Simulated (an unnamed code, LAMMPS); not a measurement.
# Liquid dimethyl carbonate at 300 K (108 atoms), the geometry as built

9 dimethyl carbonate placed at random, at 1.07 g/cm³; overlaps pushed apart, then 10 ps at 400 K with MMFF94 bonds, angles, torsions, charges and radii (Halgren, J. Comput. Chem. 17, 490 (1996)) in harmonic and 12-6 forms. Snapshot after 20 ps at 300 K and fixed volume. The starting density is a measured one.

Calculated values (unnamed code, Kohn-Sham DFT, PBE+D4, PAW (set soft_2), plane waves; cutoff 420 eV, Γ point, gaussian smearing of 0.025 eV; density 1.07 g/cm³) for the geometry as built.

Cell vectors (Å):

```
10.785 0.000 0.000
0.000 10.785 0.000
0.000 0.000 10.785
```

Positions (Å):

```
1 C 9.333 1.329 7.682
2 O 8.652 1.455 8.963
3 C 8.155 0.255 9.339
4 O 8.374 9.992 8.800
5 O 7.463 0.484 10.463
6 C 7.051 10.108 0.356
7 H 10.002 2.244 7.762
8 H 8.620 1.321 6.834
9 H 9.990 0.438 7.650
10 H 7.912 9.504 0.518
11 H 6.537 10.175 1.323
12 H 6.339 9.606 10.564
13 C 3.728 2.159 2.011
14 O 2.802 2.022 0.889
15 C 2.025 0.925 1.065
16 O 2.172 0.233 2.051
17 O 1.118 0.757 0.038
18 C 0.624 10.242 0.161
19 H 4.336 3.048 1.839
20 H 4.513 1.387 2.020
21 H 3.208 2.221 2.923
22 H 10.742 10.065 10.035
23 H 1.472 9.580 0.152
24 H 0.103 10.217 1.052
25 C 10.299 6.878 0.470
26 O 9.898 7.742 1.479
27 C 10.356 7.201 2.724
28 O 0.168 6.103 2.842
29 O 10.068 8.056 3.710
30 C 10.290 7.515 4.947
31 H 10.036 5.818 0.673
32 H 0.577 7.052 0.267
33 H 9.702 7.195 10.361
34 H 9.895 6.445 5.043
35 H 0.552 7.383 5.073
36 H 9.818 8.157 5.690
37 C 7.134 4.370 4.580
38 O 6.053 4.714 3.630
39 C 6.338 5.889 3.023
40 O 7.260 6.649 3.334
41 O 5.484 5.951 1.985
42 C 6.008 6.900 0.982
43 H 8.068 4.492 4.011
44 H 7.103 3.367 4.890
45 H 6.957 5.036 5.400
46 H 5.871 6.463 0.055
47 H 5.503 7.856 1.084
48 H 7.067 7.081 1.017
49 C 4.723 1.149 7.550
50 O 4.505 2.057 6.492
51 C 3.253 2.115 6.193
52 O 2.416 1.273 6.488
53 O 2.993 3.253 5.511
54 C 1.612 3.480 5.267
55 H 5.805 0.998 7.851
56 H 4.447 0.180 7.214
57 H 4.078 1.406 8.418
58 H 0.841 2.959 5.883
59 H 1.424 4.592 5.341
60 H 1.395 3.201 4.272
61 C 3.378 8.555 3.477
62 O 3.616 7.499 4.481
63 C 4.622 7.881 5.380
64 O 5.319 8.914 5.356
65 O 4.839 6.876 6.333
66 C 5.907 7.082 7.220
67 H 4.297 8.880 2.966
68 H 2.862 9.401 3.995
69 H 2.657 8.303 2.755
70 H 5.705 6.387 7.986
71 H 6.795 6.679 6.630
72 H 5.926 8.106 7.608
73 C 8.079 10.645 4.847
74 O 9.184 0.545 4.223
75 C 8.774 1.451 3.322
76 O 7.680 1.462 2.751
77 O 9.741 2.246 3.025
78 C 9.594 2.898 1.750
79 H 7.346 0.672 5.110
80 H 8.348 10.062 5.758
81 H 7.651 9.885 4.194
82 H 9.436 2.191 0.905
83 H 8.749 3.508 1.737
84 H 10.438 3.505 1.597
85 C 2.764 5.314 9.414
86 O 1.753 6.211 9.066
87 C 2.252 7.470 8.653
88 O 3.412 7.853 8.764
89 O 1.194 8.119 8.117
90 C 1.539 9.370 7.609
91 H 2.395 4.943 10.367
92 H 3.704 5.758 9.620
93 H 2.954 4.550 8.664
94 H 0.665 9.674 7.014
95 H 1.852 10.122 8.328
96 H 2.326 9.228 6.838
97 C 9.214 5.512 8.054
98 O 8.029 4.761 7.996
99 C 7.515 4.417 9.237
100 O 7.918 4.795 10.293
101 O 6.450 3.574 9.128
102 C 5.961 3.091 10.389
103 H 9.468 5.951 7.116
104 H 10.041 4.948 8.517
105 H 8.915 6.338 8.722
106 H 5.417 2.160 10.285
107 H 6.813 2.877 0.286
108 H 5.186 3.849 10.770
```

Predict the forces and charges.

Columns: atom, q, fx, fy, fz (forces in eV/Å, q the intrinsic-atomic-orbital charge in e).

```
1 -0.28 1.343 1.489 0.529
2 -0.34 -0.168 -0.865 -0.766
3 0.65 0.175 1.342 0.902
4 -0.50 -0.153 -1.264 -0.446
5 -0.31 -0.283 0.890 0.524
6 -0.34 -0.018 -0.562 0.851
7 0.19 -0.698 -0.868 -0.861
8 0.17 0.351 0.242 0.457
9 0.18 -0.405 0.306 0.052
10 0.19 0.780 -0.943 0.175
11 0.21 0.395 1.417 0.091
12 0.19 -1.043 -1.197 -1.429
13 -0.32 1.493 0.367 -1.527
14 -0.34 -0.155 -0.147 -0.203
15 0.65 0.463 1.117 0.095
16 -0.49 -0.715 -0.852 -0.353
17 -0.33 2.106 1.772 0.824
18 -0.31 -1.008 -0.638 -3.080
19 0.20 -0.507 0.521 -0.113
20 0.19 -0.544 -0.478 0.064
21 0.20 -0.661 0.002 1.283
22 0.18 0.728 0.085 1.184
23 0.18 0.209 -0.907 0.045
24 0.21 -1.393 -0.802 1.914
25 -0.28 -0.491 -0.407 -2.302
26 -0.34 0.428 -0.458 3.797
27 0.64 0.573 -1.163 -1.358
28 -0.50 -1.513 2.635 -0.224
29 -0.28 -0.775 0.309 -2.513
30 -0.30 -0.601 -2.128 1.870
31 0.18 0.376 0.502 -0.069
32 0.16 0.028 -0.490 -0.124
33 0.17 0.546 -0.185 0.489
34 0.16 0.003 1.228 -0.212
35 0.19 1.290 0.169 0.655
36 0.19 0.108 0.106 0.127
37 -0.31 -0.311 1.337 -1.548
38 -0.33 0.758 -0.434 0.487
39 0.65 0.792 -0.752 0.706
40 -0.52 -1.329 -0.559 -0.602
41 -0.33 1.191 1.468 -0.893
42 -0.33 -0.528 0.529 1.519
43 0.18 0.097 0.369 0.586
44 0.21 -0.850 -1.558 0.261
45 0.19 0.648 0.372 0.791
46 0.20 -0.911 -0.916 -2.013
47 0.17 -0.360 0.152 -0.047
48 0.20 0.694 -0.129 0.747
49 -0.30 1.073 -0.983 1.413
50 -0.30 2.583 0.802 0.447
51 0.66 -2.597 -0.054 -0.789
52 -0.53 -0.119 0.186 0.053
53 -0.32 0.130 -0.296 0.693
54 -0.32 -1.232 1.619 0.436
55 0.18 -0.893 1.093 -0.532
56 0.20 -0.545 -1.190 -0.273
57 0.17 0.464 -0.003 -0.235
58 0.18 1.024 0.019 0.169
59 0.19 0.380 -0.879 -0.001
60 0.20 -0.300 -0.359 -1.466
61 -0.32 0.376 1.318 1.834
62 -0.33 1.380 0.849 0.718
63 0.63 1.385 0.261 0.375
64 -0.50 -1.801 -1.768 -0.276
65 -0.33 -2.518 1.031 -2.553
66 -0.29 1.287 -0.112 -1.532
67 0.18 -0.069 -0.058 0.413
68 0.19 0.808 -0.153 -0.182
69 0.22 -0.928 -1.461 -0.935
70 0.20 -0.127 -0.837 1.301
71 0.15 -0.278 1.138 1.077
72 0.19 0.475 -0.045 -0.204
73 -0.30 -0.955 0.176 0.558
74 -0.33 0.169 -0.111 0.854
75 0.66 -2.283 -1.601 -1.023
76 -0.54 0.341 -0.124 0.796
77 -0.31 2.247 1.170 -0.548
78 -0.34 -0.191 -1.439 -0.562
79 0.17 0.116 -1.071 -0.119
80 0.19 0.550 0.774 -0.394
81 0.21 -0.276 0.220 -0.412
82 0.18 0.359 -0.005 0.580
83 0.20 -1.663 1.226 0.206
84 0.22 1.461 0.681 -0.074
85 -0.33 -0.254 -1.086 1.195
86 -0.34 0.424 2.663 -1.596
87 0.64 -0.127 -1.302 0.322
88 -0.48 -1.548 -0.202 -0.085
89 -0.31 0.565 -1.295 1.303
90 -0.30 0.159 0.811 -2.422
91 0.20 0.205 -0.953 0.176
92 0.18 1.027 0.961 0.126
93 0.19 -0.404 -0.343 -0.277
94 0.19 0.029 0.334 0.416
95 0.19 -0.032 0.065 0.313
96 0.18 0.035 0.306 0.436
97 -0.30 -0.136 0.979 2.195
98 -0.34 -1.691 -2.020 0.223
99 0.65 -0.773 -0.839 -1.458
100 -0.49 1.154 0.922 1.281
101 -0.33 0.547 0.123 -1.204
102 -0.28 -0.550 1.211 1.096
103 0.20 0.023 -0.157 -1.023
104 0.18 -0.058 0.129 -0.238
105 0.17 0.893 0.248 -0.025
106 0.19 -0.059 -0.280 -0.740
107 0.19 -0.685 0.485 -0.107
108 0.15 1.272 -0.795 -0.057
```

The force components of 0.98 eV/Å r.m.s. hold both thermal displacement and the mismatch between the potential that made the cell and DFT, above all in bond lengths inside molecules. The network of contacts between molecules at the start is that of the classical potential that made the cell, and needn't be the one that DFT or experiment would give. Only the Γ point is sampled, in a cell whose shortest periodic width is 11 Å.

The r.m.s. force component is 0.984 eV/Å; the longest force, 3.85 eV/Å, acts on O26.

Measured cost: 9 s on 4 threads of Intel Xeon Platinum 8488C (Sapphire Rapids), shared host (unnamed code, SCF and DOS, PBE+D4, H2CO, 108 atoms, k-mesh 1×1×1, cutoff 420 eV).

[Logs are printed without paths, hosts, clocks, repeated set-up lines and the standing remarks that a program may print on its own settings, such as how far it seeks lower states.]

[Hosts, paths, dates, database ids (printed as entryN), source tags and the programs' standing remarks are cut or masked in the printed files.]

[The MMFF94 radii named for the starting cell were scaled by 0.96; in molecules described by MMFF94, hydrogen bound to N, O or S took a small fixed 12-6 site in their place.]
